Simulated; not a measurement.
## CsAgCl2 (Cmcm): Te_Cl, q = 0

One charge state (0) of a substitutional impurity in CsAgCl2 (Cmcm), run in a cell of 32 host atoms with 1 Cl taken out and 1 Te put in.

Calculated with an electronic-structure code; plane-wave PAW DFT, PBEsol; relaxation and single points of a defect supercell.

### Step 1. Starting point

The cell holds 32 atoms: 8 Cs, 8 Ag, 15 Cl and 1 Te. Its edges and angles: a = 8.734 Å, b = 11.088 Å, c = 9.691 Å, α = 90.0°, β = 103.0°, γ = 90.0°. It derives from CsAgCl2 (space group Cmcm). Nearest the centre at fractional (0.386, 0.625, 0.545): Te14 at 0.00 Å, Ag12 at 2.58 Å, Ag28 at 2.58 Å, Ag11 at 2.82 Å, Ag3 at 2.82 Å, Cs10 at 3.45 Å, Cs26 at 3.45 Å, Cl13 at 3.63 Å.

Structure file:

```xyz
32
Lattice="8.7341 0.0000 0.0000 0.0000 0.0000 -11.0884 -2.1835 9.4421 0.0000" Properties=species:S:1:pos:R:3 pbc="T T T"
Cs    2.1835    1.6317   -4.1582
Cs    0.0000    7.8104   -1.3861
Ag    2.1835    5.6746   -4.1582
Ag    0.0000    3.7676   -1.3861
Cl    0.0000    4.2979   -4.1582
Cl    2.1835    5.1442   -1.3861
Cl    2.1835    8.1551   -4.1582
Cl    0.0000    1.2871   -1.3861
Cs    2.1835    1.6317   -9.7024
Cs    0.0000    7.8104   -6.9303
Ag    2.1835    5.6746   -9.7024
Ag    0.0000    3.7676   -6.9303
Cl    0.0000    4.2979   -9.7024
Te    2.1835    5.1442   -6.9303
Cl    2.1835    8.1551   -9.7024
Cl    0.0000    1.2871   -6.9303
Cs    6.5506    1.6317   -4.1582
Cs    4.3670    7.8104   -1.3861
Ag    6.5506    5.6746   -4.1582
Ag    4.3670    3.7676   -1.3861
Cl    4.3670    4.2979   -4.1582
Cl    6.5506    5.1442   -1.3861
Cl    6.5506    8.1551   -4.1582
Cl    4.3670    1.2871   -1.3861
Cs    6.5506    1.6317   -9.7024
Cs    4.3670    7.8104   -6.9303
Ag    6.5506    5.6746   -9.7024
Ag    4.3670    3.7676   -6.9303
Cl    4.3670    4.2979   -9.7024
Cl    6.5506    5.1442   -6.9303
Cl    6.5506    8.1551   -9.7024
Cl    4.3670    1.2871   -6.9303
```

Screening for the image-charge correction: ε∞ = (3.49, 3.45, 3.58), ε0 = (8.67, 7.30, 13.45), computed on the host (DFPT, PBEsol).

The cell's shortest repeat is 8.7 Å.

The total moment is held at 1 μB.

### Step 2. Geometry, PBEsol

Random displacements of about 0.08 Å break the site symmetry at the start, so that the relaxation can reach a distorted minimum if there is one. Forces are taken at the zone centre alone. The electron count is odd, so at least one spin is unpaired; this run locks the moment at 1 μB.

A first try with fixed occupations did not converge (80 cycles in all, 1.7 min). This run has a Fermi–Dirac width of 0.01 eV.

Contents of q0_M1.relax_smeared/input.yaml:

```yaml
crystal:
  lattice:
    - [4.36704515, 0.0, 0.0]
    - [0.0, 0.0, -5.54421534]
    - [-2.18352258, 9.44211169, 0.0]
  atoms:
    - { symbol: Cs, position: [0.58640628, 0.75, 0.17281256] }
    - { symbol: Cs, position: [0.41359372, 0.25, 0.82718744] }
    - { symbol: Ag, position: [0.80049202, 0.75, 0.60098403] }
    - { symbol: Ag, position: [0.19950798, 0.25, 0.39901597] }
    - { symbol: Cl, position: [0.22759387, 0.75, 0.45518774] }
    - { symbol: Cl, position: [0.77240613, 0.25, 0.54481226] }
    - { symbol: Cl, position: [0.9318448, 0.75, 0.86368959] }
    - { symbol: Cl, position: [0.0681552, 0.25, 0.13631041] }
  supercell: [2, 2, 1]
  defects: [{ substitution: { at: 13, symbol: Te } }]
basis:
  ecutwfc: 420
  xc_grid: 2
hamiltonian:
  xc: pbesol
kpoints:
  mp_grid: { grid: [1, 1, 1] }
magnetization:
  spin_polarized: true
  initial_magnetization: 1
  spin_locking: { lock_magnetization: hard }
scf:
  occupations: { method: fermi_dirac, width: 0.01 }
  max_iter: 80
output:
  forces: true
  charged_corrections: { epsilon: [3.49, 3.45, 3.58], static_epsilon: [8.67, 7.3, 13.45] }
relax:
  f_tol: 0.01
  max_steps: 80
  random_displacement: { amplitude: 0.08, seed: 7736 }
checkpoint:
  write: "../q0_M1.relax_smeared.run"
  compress: false
  write_wavefunctions: true
  write_every: 100000
```

The run is started by

```sh
dft run input.yaml --threads 2 --pin off --max-ram 3768MiB --backend cpu --events-out ev --progress --plain --runs-dir out
```

Numbers of over 12 decimals in the logs are rounded to 6 here.

What it wrote:

```text
[... repeated set-up lines and file paths are left out, and long positions are rounded to six places ...]
Engine: dft, aarch64-unknown-linux-gnu
Pseudopotentials: kind: paw
Pseudopotential: Cs, paw, valence charge 9, recommended cutoff 420 eV (normal), Cs.paw
Pseudopotential: Ag, paw, valence charge 19, recommended cutoff 420 eV (normal), Ag.paw
Pseudopotential: Cl, paw, valence charge 7, recommended cutoff 420 eV (normal), Cl.paw
Pseudopotential: Te, paw, valence charge 16, recommended cutoff 420 eV (normal), Te.paw
Functional definition: PBEsol
  exchange = pbesol_x
  correlation = pbesol_c
Crystal: 32 atoms, lattice volume = 914.444 Å³
Basis set: ecut = 420 eV, 17897 PW (Γ), exchange–correlation on 120×150×144 points (8 copies of the dense FFT grid, shifted against one another)
Bands: 208, of which v1, the nominal top of the filled ones, is band 173 counted from 1 (172 counted from 0)
Symmetry: 1 space group operations
k-points: 1
Non-local potential: Cs, projectors of the file, l = 0: 3, l = 1: 2, l = 2: 2, l = 3: 2
Non-local potential: Ag, projectors of the file, l = 0: 3, l = 1: 2, l = 2: 2, l = 3: 1
Non-local potential: Cl, projectors of the file, l = 0: 2, l = 1: 2, l = 2: 2
Non-local potential: Te, projectors of the file, l = 0: 2, l = 1: 2, l = 2: 2, l = 3: 2
PAW form: soft (Blöchl's): semilocal exchange-correlation on the pseudo side does not see the compensation charge
PAW frozen core: Cs, regenerated for the run's functional, and the local potential with it (the file was generated under x = pbe(κ = 0.804, μ = 0.219515), c = pbe(β = 0.066725))
PAW frozen core: Ag, regenerated for the run's functional, and the local potential with it (the file was generated under x = pbe(κ = 0.804, μ = 0.219515), c = pbe(β = 0.066725))
PAW frozen core: Cl, regenerated for the run's functional, and the local potential with it (the file was generated under x = pbe(κ = 0.804, μ = 0.219515), c = pbe(β = 0.066725))
PAW frozen core: Te, regenerated for the run's functional, and the local potential with it (the file was generated under x = pbe(κ = 0.804, μ = 0.219515), c = pbe(β = 0.066725))
PAW one-centre angular grid: Cs, 194 points (default); XC on 64 Gauss nodes
PAW one-centre angular grid: Ag, 590 points (default); XC on 64 Gauss nodes
PAW one-centre angular grid: Cl, 110 points (default); XC on 64 Gauss nodes
PAW one-centre angular grid: Te, 590 points (default); XC on 64 Gauss nodes
Initial density: superposition of atomic densities (chi_scale 0.1, normalization cell, long waves kept (reshape's long-wave potential 0.35 eV rms))
Starting moments: Σ|m| = 1 μB on 32 of 32 sites
Initial wavefunctions: pseudopotential atomic-orbital guess
Functional: x = pbesol(κ = 0.804, μ = 0.123457), c = pbesol(β = 0.046)
SCF iter   1: F=—  HF=-127730.627784 eV  |F-HF|=—  |Δ(HF+E_count)|=         —  Δρ=2.08e-2 (↑1.93e-2 ↓2.08e-2)  dr2=5.63e1  dr2_m=4.86e-2  M=1.000 μB ∫|m|=1.026 μB  β_m=0.30  ethr=3.10e-3  ⟨swp⟩=7.0  Hψ=1734  notcnv=0  defer=44
preconditioner: auto → Resta (q_TF=auto, 2.319 Å⁻¹)  ε∞=5.8  [insulator: Δε(μ)=0.058 eV  Ē_g=8.994 eV  σ=0.010 eV  W_gap=0.89  n_scr=198 (ndim 8)  ℏωp=19.6 eV  f_vac=0.002  D(μ)=9.95/eV (n_scr^D=40)  ε∞_Penn≈5.8]
spin=Collinear: Resta preconditioning applied to the charge; magnetization (m = ρ↑ − ρ↓) channel mixes plain (no charge-response kernel on spin).
SCF iter   2: F=—  HF=-127721.843167 eV  |F-HF|=—  |Δ(HF+E_count)|=    8.78e0  Δρ=1.25e-2 (↑1.17e-2 ↓1.25e-2)  dr2=2.46e1  dr2_m=2.60e-2  M=1.000 μB ∫|m|=1.038 μB  β_m=0.55  ethr=3.10e-3  ⟨swp⟩=4.0  Hψ=746  notcnv=0  defer=54
SCF iter   3: F=—  HF=-127714.345877 eV  |F-HF|=—  |Δ(HF+E_count)|=    7.50e0  Δρ=4.34e-3 (↑3.58e-3 ↓4.34e-3)  dr2=2.41e0  dr2_m=1.47e-2  M=1.000 μB ∫|m|=1.052 μB  β_m=0.69  ethr=3.10e-3  ⟨swp⟩=5.0  Hψ=1165  notcnv=0  defer=54
SCF iter   4: F=—  HF=-127713.554856 eV  |F-HF|=—  |Δ(HF+E_count)|=   7.91e-1  Δρ=4.03e-3 (↑2.56e-3 ↓4.03e-3)  dr2=5.71e-1  dr2_m=1.10e-2  M=1.000 μB ∫|m|=1.069 μB  β_m=0.66  ethr=6.98e-4  ⟨swp⟩=6.0  Hψ=724  notcnv=0  defer=54
SCF iter   5: F=—  HF=-127713.443697 eV  |F-HF|=—  |Δ(HF+E_count)|=   1.11e-1  Δρ=4.92e-3 (↑1.17e-3 ↓4.92e-3)  dr2=4.60e-1  dr2_m=4.18e-2  M=1.000 μB ∫|m|=1.047 μB  β_m=0.59  ethr=1.66e-4  ⟨swp⟩=6.0  Hψ=858  notcnv=0  defer=54
SCF iter   6: F=—  HF=-127713.430318 eV  |F-HF|=—  |Δ(HF+E_count)|=   1.34e-2  Δρ=2.12e-3 (↑7.59e-4 ↓2.12e-3)  dr2=7.81e-2  dr2_m=8.34e-3  M=1.000 μB ∫|m|=1.052 μB  β_m=0.52  ethr=1.33e-4  ⟨swp⟩=4.5  Hψ=553  notcnv=0  defer=54
SCF iter   7: F=—  HF=-127713.429415 eV  |F-HF|=—  |Δ(HF+E_count)|=   9.03e-4  Δρ=1.67e-3 (↑3.64e-4 ↓1.67e-3)  dr2=4.78e-2  dr2_m=5.47e-3  M=1.000 μB ∫|m|=1.050 μB  β_m=0.76  ethr=2.26e-5  ⟨swp⟩=3.0  Hψ=380  notcnv=0  defer=54
SCF iter   8: F=—  HF=-127713.428714 eV  |F-HF|=—  |Δ(HF+E_count)|=   7.01e-4  Δρ=6.60e-4 (↑1.89e-4 ↓6.60e-4)  dr2=8.72e-3  dr2_m=7.27e-4  M=1.000 μB ∫|m|=1.043 μB  β_m=0.68  ethr=1.39e-5  ⟨swp⟩=4.5  Hψ=566  notcnv=0  defer=54
SCF iter   9: F=—  HF=-127713.428376 eV  |F-HF|=—  |Δ(HF+E_count)|=   3.38e-4  Δρ=1.23e-4 (↑4.77e-5 ↓1.23e-4)  dr2=2.34e-4  dr2_m=3.04e-5  M=1.000 μB ∫|m|=1.040 μB  β_m=0.78  ethr=2.53e-6  ⟨swp⟩=2.0  Hψ=551  notcnv=0  defer=54
SCF iter  10: F=—  HF=-127713.428388 eV  |F-HF|=—  |Δ(HF+E_count)|=   1.20e-5  Δρ=4.84e-5 (↑2.63e-5 ↓4.84e-5)  dr2=5.64e-5  dr2_m=2.27e-6  M=1.000 μB ∫|m|=1.040 μB  β_m=0.74  ethr=6.78e-8  ⟨swp⟩=3.0  Hψ=792  notcnv=0  defer=54
SCF iter  11: F=—  HF=-127713.428397 eV  |F-HF|=—  |Δ(HF+E_count)|=   9.09e-6  Δρ=4.96e-5 (↑7.40e-6 ↓4.96e-5)  dr2=4.42e-5  dr2_m=4.66e-6  M=1.000 μB ∫|m|=1.040 μB  β_m=0.81  ethr=1.64e-8  ⟨swp⟩=2.0  Hψ=708  notcnv=0  defer=54
SCF iter  12: F=—  HF=-127713.428396 eV  |F-HF|=—  |Δ(HF+E_count)|=   4.73e-7  Δρ=2.07e-5 (↑5.15e-6 ↓2.07e-5)  dr2=9.06e-6  dr2_m=7.10e-7  M=1.000 μB ∫|m|=1.040 μB  β_m=0.80  ethr=1.28e-8  ⟨swp⟩=1.0  Hψ=362  notcnv=0  defer=54
SCF iter  13: F=—  HF=-127713.428396 eV  |F-HF|=—  |Δ(HF+E_count)|=   7.84e-8  Δρ=3.66e-6 (↑2.00e-6 ↓3.66e-6)  dr2=3.43e-7  dr2_m=1.57e-8  M=1.000 μB ∫|m|=1.040 μB  β_m=0.76  ethr=7.25e-10  ⟨swp⟩=4.0  Hψ=1207  notcnv=0
SCF iter  14: F=-127713.428396 eV  HF=-127713.428396 eV  |F-HF|=4.25e-9  |Δ(HF+E_count)|=   5.16e-8  Δρ=8.60e-7 (↑5.50e-7 ↓8.60e-7)  dr2=3.16e-8  dr2_m=7.87e-10  M=1.000 μB ∫|m|=1.040 μB  ethr=9.94e-11  ⟨swp⟩=3.0  Hψ=924  notcnv=0
SCF 1 converged in 14 iterations: F = -127713.428396 eV  dr2 = 3.16e-8
  greatest PAW one-centre occupation: 1.001 electrons in one spin orbital (limit 2), on the Ag atom at site 27 (counted from 0), in its partial waves of l = 0
[...]
SCF iter   2: F=—  HF=-127714.051895 eV  |F-HF|=—  |Δ(HF+E_count)|=   3.02e-4  Δρ=1.20e-4 (↑9.85e-5 ↓1.20e-4)  dr2=7.08e-4  dr2_m=1.14e-5  M=1.000 μB ∫|m|=1.066 μB  β_m=0.55  ethr=4.83e-7  ⟨swp⟩=1.0  Hψ=480  notcnv=0  defer=62
SCF iter   3: F=—  HF=-127714.051742 eV  |F-HF|=—  |Δ(HF+E_count)|=   1.53e-4  Δρ=3.40e-5 (↑2.29e-5 ↓3.40e-5)  dr2=4.12e-5  dr2_m=1.04e-6  M=1.000 μB ∫|m|=1.066 μB  β_m=0.54  ethr=2.05e-7  ⟨swp⟩=2.0  Hψ=578  notcnv=0  defer=62
SCF iter   4: F=—  HF=-127714.051701 eV  |F-HF|=—  |Δ(HF+E_count)|=   4.18e-5  Δρ=1.34e-5 (↑1.04e-5 ↓1.34e-5)  dr2=7.50e-6  dr2_m=1.27e-7  M=1.000 μB ∫|m|=1.066 μB  β_m=0.66  ethr=1.20e-8  ⟨swp⟩=2.0  Hψ=683  notcnv=0  defer=62
SCF iter   5: F=—  HF=-127714.051700 eV  |F-HF|=—  |Δ(HF+E_count)|=   1.80e-7  Δρ=5.14e-6 (↑4.07e-6 ↓5.14e-6)  dr2=1.13e-6  dr2_m=1.23e-8  M=1.000 μB ∫|m|=1.066 μB  β_m=0.69  ethr=2.17e-9  ⟨swp⟩=2.0  Hψ=578  notcnv=0  defer=62
SCF iter   6: F=—  HF=-127714.051701 eV  |F-HF|=—  |Δ(HF+E_count)|=   1.45e-7  Δρ=2.17e-6 (↑1.94e-6 ↓2.17e-6)  dr2=1.69e-7  dr2_m=1.12e-9  M=1.000 μB ∫|m|=1.066 μB  β_m=0.75  ethr=3.28e-10  ⟨swp⟩=2.0  Hψ=671  notcnv=0  defer=62
SCF iter   7: F=-127714.051701 eV  HF=-127714.051701 eV  |F-HF|=4.10e-9  |Δ(HF+E_count)|=   8.02e-8  Δρ=7.88e-7 (↑6.88e-7 ↓7.88e-7)  dr2=2.15e-8  dr2_m=1.71e-10  M=1.000 μB ∫|m|=1.066 μB  ethr=2.90e-11  ⟨swp⟩=4.0  Hψ=1318  notcnv=0
SCF 8 converged in 7 iterations: F = -127714.051701 eV  dr2 = 2.15e-8
relax step   8: F+E_penalty+E_count = -127714.05170070 eV  Δ(F+E_penalty+E_count) = -3.052e-4 eV  max|allowed force component| = 5.713e-3 eV/Å  Δτ_max = 0.0100 Å  (7 SCF iters, accepted)
NSCF: frozen V_eff on 1 k-points
the band table was solved once a step of the walk had ended and its energy, with any forces and stress, was formed, with the checks that follow a solve (1778 applications of the Hamiltonian). They found nothing against the state; [...]
SCF converged after 7 iterations
Stability checked in part: among states of this total moment the steps that led to this state did not find it unstable. No probe was made; neither looks for a lower state of another moment (fixed_total_moment; see scf.lower_state_search)
Magnetization: 1.0000 μB (173.0000 up, 172.0000 down)
Absolute magnetization: 1.0657 μB (∫|ρ↑−ρ↓|, with the PAW one-centre terms)
Spin contamination: 0.0007 ħ² per cell (⟨S²⟩ above its minimum at these occupations)
Per-site moments (μB) at R_I (Å): [(0.000146632, 1.395433), (-8.103704349137541e-5, 1.386279), (0.112180, 1.031362), [... 29 left out ...]
Free energy (F): -127714.051701 eV
Harris-Foulkes:  -127714.051701 eV  (|F-HF|=4.10e-9)
Internal energy: -127714.048648 eV  (E = F + TS)
E sigma→0 (E₀):  -127714.050174 eV
Entropy (-TS):   -0.003052 eV (-0.095 meV/atom)
Fermi energy:    6.302190 (↑ 7.150351, ↓ 6.302176) eV
--- Per-component energies (eV) ---
  E_band       = -3923.994042
  E_kinetic    = 7968.234095
  E_local      = -43557.732117  (includes V_loc(G=0)·N_el)
  E_nonlocal   = 1060.569471
  E_hartree    = 19621.516502
  E_xc         = -4560.027937
  E_vxc        = -4803.715987  (∫ρ·V_xc dr)
  E_paw        = -84776.938748  (= ΣΔE_a)
  E_vpaw       = -3834.385029  (= ΣTr[D̂ρ^β])
  E_aug_tail   = 0.003565  (compensation charges beyond the density's cutoff)
  E_ewald      = -23474.959969
  E_core_change = 5.286490  (= ΣΔE_core)
  E_smearing   = -0.003052  (= −TS)
  E_closure    = 0.000000  (closes the sum)
  Σ components = -127714.051701   (vs F -127714.051701, Δ=0.00e0)
--- Forces (eV/Å), atoms counted from 1 ---
  atom   1  Cs     0.00046941    -0.00006456    -0.00214203
  atom   2  Cs     0.00058455    -0.00136324     0.00065193
  atom   3  Ag     0.00366349     0.00266793     0.00292370
  atom   4  Ag     0.00058833    -0.00119904     0.00022498
  atom   5  Cl    -0.00460564    -0.00173036     0.00571279
  atom   6  Cl     0.00180690     0.00017345    -0.00023914
  atom   7  Cl     0.00061922    -0.00113146    -0.00038243
  atom   8  Cl     0.00060973     0.00150988     0.00011934
  atom   9  Cs     0.00181364    -0.00145282     0.00245585
  atom  10  Cs     0.00290774    -0.00079756    -0.00044311
  atom  11  Ag     0.00166673     0.00148657    -0.00161784
  atom  12  Ag    -0.00202165     0.00268911     0.00043816
  atom  13  Cl    -0.00250948    -0.00161335    -0.00564740
  atom  14  Te    -0.00103429     0.00480293     0.00111547
  atom  15  Cl     0.00055928     0.00158133    -0.00126648
  atom  16  Cl    -0.00148271    -0.00213670    -0.00058998
  atom  17  Cs    -0.00103990    -0.00014995    -0.00189382
  atom  18  Cs     0.00032083     0.00045944     0.00106350
  atom  19  Ag     0.00018053    -0.00068807    -0.00036096
  atom  20  Ag    -0.00479063    -0.00038980     0.00080805
  atom  21  Cl     0.00163738     0.00212577    -0.00036047
  atom  22  Cl     0.00079303     0.00133994     0.00066258
  atom  23  Cl    -0.00231690    -0.00130374     0.00081326
  atom  24  Cl     0.00104456    -0.00155865     0.00001104
  atom  25  Cs    -0.00041632    -0.00018046     0.00209224
  atom  26  Cs     0.00086394     0.00221337    -0.00133341
  atom  27  Ag    -0.00089534     0.00092183     0.00040244
  atom  28  Ag    -0.00115613    -0.00199879     0.00022933
  atom  29  Cl     0.00344842    -0.00167703    -0.00093247
  atom  30  Cl     0.00146014     0.00002815    -0.00185497
  atom  31  Cl    -0.00134298     0.00010719    -0.00049252
  atom  32  Cl    -0.00141400    -0.00264165    -0.00016996
  max |Σ_I F_I| component: 2.97e-5 eV/Å
--- Band table (eV) ---
  k-point 0 ↑: bands = ["-84.5984", "-84.5853", "-84.1561", "-84.0617", [... 200 left out ...] "12.3729", "12.4121", "12.4487", "12.4721"]
  k-point 0 ↓: bands = ["-84.5043", "-84.4931", "-84.1418", "-84.0484", [... 200 left out ...] "12.3813", "12.4199", "12.4561", "12.4796"]
--- Relaxed structure (8 steps of the walk, 7 accepted, 0 SCFs on fresh bases) ---
  F+E_penalty+E_count = -127714.05170070 eV   max|allowed force component| = 5.713e-3 eV/Å
  atoms:
    - { symbol: Cs, position: [0.300375, 0.379228, 0.172622] }
    - { symbol: Cs, position: [0.202377, 0.123742, 0.832600] }
    - { symbol: Ag, position: [0.406307, 0.373486, 0.595827] }
    - { symbol: Ag, position: [0.095755, 0.124178, 0.399036] }
    - { symbol: Cl, position: [0.113876, 0.359851, 0.449448] }
    - { symbol: Cl, position: [0.395407, 0.123515, 0.568271] }
    - { symbol: Cl, position: [0.453599, 0.372491, 0.860055] }
    - { symbol: Cl, position: [0.048793, 0.123826, 0.134824] }
    - { symbol: Cs, position: [0.300255, 0.868419, 0.173529] }
    - { symbol: Cs, position: [0.187762, 0.623885, 0.833279] }
    - { symbol: Ag, position: [0.406269, 0.875083, 0.595756] }
    - { symbol: Ag, position: [0.090759, 0.624210, 0.394120] }
    - { symbol: Cl, position: [0.112097, 0.888481, 0.449098] }
    - { symbol: Te, position: [0.384801, 0.624456, 0.549026] }
    - { symbol: Cl, position: [0.452822, 0.874775, 0.859996] }
    - { symbol: Cl, position: [0.032795, 0.623936, 0.132122] }
    - { symbol: Cs, position: [0.801845, 0.367927, 0.172218] }
    - { symbol: Cs, position: [0.707413, 0.124074, 0.834987] }
    - { symbol: Ag, position: [0.905856, 0.373087, 0.600724] }
    - { symbol: Ag, position: [0.592529, 0.123917, 0.397144] }
    - { symbol: Cl, position: [0.616776, 0.361597, 0.447236] }
    - { symbol: Cl, position: [0.887757, 0.124658, 0.559111] }
    - { symbol: Cl, position: [0.957717, 0.373122, 0.863025] }
    - { symbol: Cl, position: [0.537112, 0.123785, 0.133497] }
    - { symbol: Cs, position: [0.801075, 0.879757, 0.171340] }
    - { symbol: Cs, position: [0.717564, 0.623215, 0.833316] }
    - { symbol: Ag, position: [0.905771, 0.874829, 0.600686] }
    - { symbol: Ag, position: [0.578340, 0.623699, 0.377924] }
    - { symbol: Cl, position: [0.617285, 0.886068, 0.447835] }
    - { symbol: Cl, position: [0.883514, 0.622740, 0.545685] }
    - { symbol: Cl, position: [0.956745, 0.874299, 0.862502] }
    - { symbol: Cl, position: [0.567391, 0.623718, 0.125307] }
```

Run time: 2.1 min. Hardware: 2 threads of Arm Neoverse V2, shared host; peak memory 1.5 GiB.

The steps of the relaxation:

| step | energy less that of the first step (eV) | largest force component (eV/Å) |
| --- | --- | --- |
| 1 | 0.0000 | 0.7008 |
| 2 | -0.4472 | 0.4194 |
| 3 | -0.5888 | 0.1489 |
| 4 | -0.5662 | 0.2002 |
| 5 | -0.6198 | 0.0296 |
| 6 | -0.6212 | 0.0311 |
| 7 | -0.6230 | 0.0101 |
| 8 | -0.6233 | 0.0057 |

Relaxation step 4 was tried and not accepted.

The atoms that moved most (Å, from the sites as typed, ahead of the random displacement, the mean shift of all atoms taken out):

| atom | dx | dy | dz | length |
| --- | --- | --- | --- | --- |
| Cl32 | 0.308 | -0.096 | 0.002 | 0.322 |
| Ag28 | -0.148 | -0.191 | 0.002 | 0.242 |
| Cl6 | 0.022 | 0.230 | 0.004 | 0.231 |
| Cs10 | -0.187 | 0.066 | 0.000 | 0.198 |
| Cl13 | -0.009 | -0.049 | -0.162 | 0.169 |
| Cl5 | 0.006 | -0.046 | 0.156 | 0.162 |
| Cl21 | 0.036 | -0.067 | 0.136 | 0.156 |
| Cl29 | 0.040 | -0.061 | -0.135 | 0.154 |

The relaxed structure:

```xyz
32
Lattice="8.7341 0.0000 0.0000 0.0000 0.0000 -11.0884 -2.1835 9.4421 0.0000" Properties=species:S:1:pos:R:3 pbc="T T T"
Cs    2.2466    1.6299   -4.2050
Cs   -0.0504    7.8615   -1.3721
Ag    2.2477    5.6259   -4.1414
Ag   -0.0350    3.7677   -1.3769
Cl    0.0132    4.2437   -3.9902
Cl    2.2127    5.3657   -1.3696
Cl    2.0838    8.1207   -4.1303
Cl    0.1318    1.2730   -1.3730
Cs    2.2436    1.6385   -9.6294
Cs   -0.1795    7.8679   -6.9179
Ag    2.2475    5.6252   -9.7033
Ag   -0.0679    3.7213   -6.9215
Cl   -0.0016    4.2404   -9.8519
Te    2.1621    5.1840   -6.9242
Cl    2.0772    8.1202   -9.6999
Cl   -0.0021    1.2475   -6.9185
Cs    6.6273    1.6261   -4.0797
Cs    4.3554    7.8840   -1.3758
Ag    6.6001    5.6721   -4.1369
Ag    4.3080    3.7499   -1.3740
Cl    4.4104    4.2229   -4.0095
Cl    6.5329    5.2792   -1.3823
Cl    6.4804    8.1488   -4.1373
Cl    4.3997    1.2605   -1.3726
Cs    6.6225    1.6178   -9.7551
Cs    4.4477    7.8683   -6.9105
Ag    6.5995    5.6717   -9.7005
Ag    4.2261    3.5684   -6.9158
Cl    4.4136    4.2285   -9.8251
Cl    6.5252    5.1524   -6.9052
Cl    6.4730    8.1438   -9.6946
Cl    4.6820    1.1832   -6.9161
```

The largest force component ends at 0.0057 eV/Å, within the tolerance of 0.01 eV/Å. The energy fell by 0.62 eV, counted from the randomly displaced start.

Neighbours of Te14 at the end:

| atom | distance (Å) |
| --- | --- |
| Ag28 | 2.621 |
| Ag12 | 2.667 |
| Ag11 | 2.815 |
| Ag3 | 2.819 |
| Cs26 | 3.526 |
| Cs10 | 3.562 |
| Cl5 | 3.756 |
| Cl13 | 3.761 |
| Cl29 | 3.794 |
| Cl21 | 3.804 |

[end of part 1 of 3]

[Logs are printed without paths, hosts, clocks, repeated set-up lines and the standing remarks that a program may print on its own settings, such as how far it seeks lower states.]

[Hosts, paths, dates, database ids (printed as entryN), source tags and the programs' standing remarks are cut or masked in the printed files.]

[A defect's name tells the site on which it was built; relaxed atoms can leave that site.]

[For some hosts the program warned that the k-mesh of the response run may be too coarse for force constants and the static dielectric constant; such warnings are not shown here.]
